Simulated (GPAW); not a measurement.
# Optical spectrum of Cu3N, level by level

Aim: to see which settings the spectrum of Cu3N depends on, and what each costs. The cell comes from an older database entry, whose edges can differ from later determinations, mostly by under a per cent.

Calculated with GPAW 26.7.0; DFT, PBE, plane-wave PAW (GPAW data sets), scalar-relativistic, RPA, optical limit.

Report form: the programs' logs are mostly left out.

The database entry behind the starting cell differs from later determinations by our own check (0.1 to 0.3 % short, probably kX units), so it need not match the best structure at ambient conditions.

## (1) The structure

Symmetry: Pm-3m, No. 221, cubic system. Conventional cell: a = 3.807 Å, b = 3.807 Å, c = 3.807 Å, α = 90.00°, β = 90.00°, γ = 90.00°. Cu has 2 N at 1.90 Å nearest. Nearest to N lie 6 Cu at 1.90 Å. Farther neighbours and most contacts between anions are not listed.

Structure file:

```cif
data_structure
_symmetry_space_group_name_H-M 'P 1'
_symmetry_Int_Tables_number 1
_cell_length_a 3.8070
_cell_length_b 3.8070
_cell_length_c 3.8070
_cell_angle_alpha 90.000
_cell_angle_beta 90.000
_cell_angle_gamma 90.000
_cell_volume 55.18
loop_
_atom_site_label
_atom_site_type_symbol
_atom_site_fract_x
_atom_site_fract_y
_atom_site_fract_z
_atom_site_occupancy
Cu1 Cu 0.00000 0.00000 0.50000 1
Cu2 Cu 0.00000 0.50000 0.00000 1
Cu3 Cu 0.50000 0.00000 0.00000 1
N4 N 0.00000 0.00000 0.00000 1
```

## (2) Ground state

The self-consistent density comes first; it also tells whether there is a gap, which decides the occupations and the need for a Drude term.

This step: DFT, PBE, plane-wave PAW (GPAW data sets), scalar-relativistic, ground state (GPAW 26.7.0).

gs.py reads:

```python
from ase import Atoms
from ase.dft.bandgap import bandgap
from gpaw import GPAW, PW, FermiDirac

atoms = Atoms(['Cu', 'Cu', 'Cu', 'N'],
              cell=[[3.807000000000, 0.000000000000, 0.000000000000],
                    [0.000000000000, 3.807000000000, 0.000000000000],
                    [0.000000000000, 0.000000000000, 3.807000000000]],
              scaled_positions=[[0.000000000000, 0.000000000000, 0.500000000000],
                                [0.000000000000, 0.500000000000, 0.000000000000],
                                [0.500000000000, 0.000000000000, 0.000000000000],
                                [0.000000000000, 0.000000000000, 0.000000000000]],
              pbc=[True, True, True])
atoms.calc = GPAW(mode=PW(500), xc='PBE', kpts={'size': (6, 6, 6), 'gamma': True},
                  occupations=FermiDirac(0.05), maxiter=150, txt='gs.txt')
print('energy (eV)', atoms.get_potential_energy())
print('Fermi level (eV)', atoms.calc.get_fermi_level())
print('valence electrons', atoms.calc.get_number_of_electrons())
print('gap (eV)', bandgap(atoms.calc, output=None)[0])
print('direct gap (eV)', bandgap(atoms.calc, direct=True, output=None)[0])
atoms.calc.write('gs.gpw')
```

Started as:

```
> OMP_NUM_THREADS=1 python gs.py
```

It took 9.8 s on 1 thread of Arm Neoverse V2, shared host; peak memory 0.15 GiB.

Read-outs, printed or worked out from the files:

| Item | Value |
| --- | --- |
| energy | -17.51 eV |
| Fermi energy | 5.644 eV |
| gap on the k-mesh | 0.1662 eV |
| direct gap on the mesh | 0.7149 eV |
| electrons | 38 |

There is a gap, 0.17 eV on this mesh (points off the mesh can give less), so no carriers' term is needed.

## (3) Bands for the response

The response needs many more empty bands than the density does.

This step: DFT, PBE, plane-wave PAW (GPAW data sets), scalar-relativistic, bands at fixed density (GPAW 26.7.0).

nscf.py reads:

```python
from ase.dft.bandgap import bandgap
from gpaw import GPAW, FermiDirac

calc = GPAW('gs.gpw').fixed_density(kpts={'size': (8, 8, 8), 'gamma': True}, nbands=53, convergence={'bands': 47},
                                    occupations=FermiDirac(0.001), txt='nscf.txt')
print('gap (eV)', bandgap(calc, output=None)[0])
print('direct gap (eV)', bandgap(calc, direct=True, output=None)[0])
print('top band over the Fermi level (eV)', min(calc.get_eigenvalues(kpt=k)[46] for k in range(len(calc.get_ibz_k_points()))) - calc.get_fermi_level())
calc.write('full.gpw', mode='all')
```

Started as:

```
> OMP_NUM_THREADS=1 python nscf.py
```

Elapsed: 35 s, on 1 thread; peak memory 0.2 GiB.

This step gave:

- direct gap on the mesh: 0.7068 eV

## (4) Dielectric function, RPA

Transitions between filled and empty bands, summed over the zone, give the optical response, so mesh, band count and broadening shape it.

The induced potential is part of this response.

This step: DFT, PBE, plane-wave PAW (GPAW data sets), scalar-relativistic, RPA, optical limit (GPAW 26.7.0).

df.py reads:

```python
from gpaw.response.df import DielectricFunction

df = DielectricFunction('full.gpw', frequencies={'type': 'nonlinear', 'domega0': 0.03, 'omega2': 8},
                        ecut=60,
                        eta=0.2,
                        nbands=47,
                        txt='df.txt')
for direction in ['x']:
    df.get_dielectric_function(xc='RPA', direction=direction, filename=f'df_{direction}.csv')
```

Started as:

```
> OMP_NUM_THREADS=1 python df.py
```

The job ended after 6.9 s (1 thread; peak memory 0.29 GiB).

Read-outs, printed or worked out from the files:

```
electronic dielectric constant ε∞, mean over x, y and z (by symmetry where fewer were run) : 16.47
centre of weight of the strongest loss peak in the window                                  : 15.71 eV
```

Sum at mesh points, not converged in k; values under the direct gap are tails of Lorentzian lines. Im ε, E ∥ x against photon energy; read off at these points:

| photon energy (eV) | Im ε, E ∥ x |
| --- | --- |
| 0.00 | 0 |
| 0.50 | 2.74 |
| 1.00 | 8.80 |
| 1.28 | 17.6 |
| 1.50 | 13.1 |
| 2.00 | 6.66 |
| 2.50 | 10.0 |
| 3.00 | 5.62 |
| 3.50 | 8.72 |
| 3.59 | 9.02 |
| 4.00 | 6.05 |
| 4.50 | 4.42 |
| 5.00 | 4.54 |
| 5.50 | 4.14 |
| 6.00 | 4.42 |
| 6.50 | 3.92 |
| 7.00 | 3.64 |
| 7.50 | 3.00 |
| 8.00 | 2.80 |
| 8.50 | 3.07 |
| 9.00 | 2.99 |
| 9.50 | 2.68 |
| 10.00 | 2.34 |
| 10.50 | 2.13 |
| 11.00 | 1.55 |
| 11.50 | 1.28 |
| 12.00 | 1.23 |
| 12.50 | 1.38 |
| 13.00 | 1.25 |
| 13.50 | 1.01 |
| 14.00 | 0.895 |
| 14.50 | 0.801 |
| 15.00 | 0.746 |
| 15.50 | 0.661 |
| 16.00 | 0.589 |
| 16.50 | 0.445 |
| 17.00 | 0.410 |
| 17.50 | 0.449 |
| 18.00 | 0.467 |
| 18.50 | 0.468 |
| 19.00 | 0.453 |
| 19.50 | 0.460 |
| 20.00 | 0.480 |
| 20.50 | 0.564 |
| 21.00 | 0.567 |
| 21.50 | 0.577 |

## (5) ALDA kernel

The adiabatic LDA kernel adds short-range exchange and correlation to the response; in crystals it binds no excitons.

This step: DFT, PBE, plane-wave PAW (GPAW data sets), scalar-relativistic, linear-response TDDFT with the ALDA kernel, optical limit (GPAW 26.7.0).

Edit df.py of step 4 so:

```diff
@@ -8,2 +8,2 @@
 for direction in ['x']:
-    df.get_dielectric_function(xc='RPA', direction=direction, filename=f'df_{direction}.csv')
+    df.get_dielectric_function(xc='ALDA', direction=direction, filename=f'df_{direction}.csv')
```

Started as:

```
> OMP_NUM_THREADS=1 python df.py
```

Wall time 9.3 s (1 thread); peak memory 0.61 GiB.

Numbers from this step:

| Property | Result |
| --- | --- |
| electronic dielectric constant ε∞, mean over x, y and z (by symmetry where fewer were run) | 16.65 |
| centre of weight of the strongest loss peak in the window | 15.79 eV |

The runs together. Im ε against photon energy; read off at these points:

| photon energy (eV) | base run | ALDA kernel |
| --- | --- | --- |
| 0.00 | 0 | 0 |
| 0.50 | 2.74 | 2.77 |
| 1.00 | 8.80 | 8.93 |
| 1.28 | 17.6 | 17.9 |
| 1.50 | 13.1 | 13.2 |
| 2.00 | 6.66 | 6.76 |
| 2.50 | 10.0 | 10.2 |
| 3.00 | 5.62 | 5.75 |
| 3.50 | 8.72 | 8.86 |
| 3.59 | 9.02 | 9.13 |
| 4.00 | 6.05 | 6.08 |
| 4.50 | 4.42 | 4.46 |
| 5.00 | 4.54 | 4.57 |
| 5.50 | 4.14 | 4.18 |
| 6.00 | 4.42 | 4.42 |
| 6.50 | 3.92 | 3.93 |
| 7.00 | 3.64 | 3.69 |
| 7.50 | 3.00 | 3.03 |
| 8.00 | 2.80 | 2.81 |
| 8.50 | 3.07 | 3.07 |
| 9.00 | 2.99 | 3.04 |
| 9.50 | 2.68 | 2.69 |
| 10.00 | 2.34 | 2.34 |
| 10.50 | 2.13 | 2.14 |
| 11.00 | 1.55 | 1.56 |
| 11.50 | 1.28 | 1.29 |
| 12.00 | 1.23 | 1.26 |
| 12.50 | 1.38 | 1.40 |
| 13.00 | 1.25 | 1.27 |
| 13.50 | 1.01 | 1.03 |
| 14.00 | 0.895 | 0.915 |
| 14.50 | 0.801 | 0.827 |
| 15.00 | 0.746 | 0.769 |
| 15.50 | 0.661 | 0.686 |
| 16.00 | 0.589 | 0.606 |
| 16.50 | 0.445 | 0.456 |
| 17.00 | 0.410 | 0.420 |
| 17.50 | 0.449 | 0.462 |
| 18.00 | 0.467 | 0.482 |
| 18.50 | 0.468 | 0.482 |
| 19.00 | 0.453 | 0.471 |
| 19.50 | 0.460 | 0.480 |
| 20.00 | 0.480 | 0.503 |
| 20.50 | 0.564 | 0.595 |
| 21.00 | 0.567 | 0.587 |
| 21.50 | 0.577 | 0.588 |

ε∞ goes from 16.5 to 16.6 and the centre of weight of the strongest loss peak goes from 15.7 to 15.8 eV, at about the same cost with the bands' step included (this step alone took 9.3 s, against 6.9 s).

## (6) What came out

```yaml
electronic_dielectric_constant_eps_infinity_mean_over_x_y_and_z_by_symmetry_where_fewer_were_run_rpa: 16.5
centre_of_weight_of_the_strongest_loss_peak_in_the_window_first_axis: 15.7 eV
```

What this shows: ε∞ moves in “ALDA kernel” (+1 %). On the mesh the gap is 0.17 eV and the least direct gap 0.71 eV, so on this mesh the band edges lie at different points. In the base spectrum excitons and phonon-assisted transitions are missing; PBE gaps are as a rule too small, which pulls the onset down and ε∞ up. The gap is small and seen on the mesh alone; bands may touch between the points, and no carriers' term was added. In this version of GPAW the matrix elements of the optical limit are incomplete, which can lower ε − 1 by up to a tenth where first-row anions or d states rule, and shift it by more in d metals. In the base run the sum runs over mesh points 0.21 Å⁻¹ apart with no interpolation, so peaks are partly noise of the mesh; over so small a direct gap single mesh points weigh heavily, so ε∞, n and their changes from run to run can be far off.

[Machine, clock and banner lines and Python warnings are left out of the logs.]

[Logs are printed without paths, hosts, clocks, repeated set-up lines and the standing remarks that a program may print on its own settings, such as how far it seeks lower states.]

[Hosts, paths, dates, database ids (printed as entryN), source tags and the programs' standing remarks are cut or masked in the printed files.]
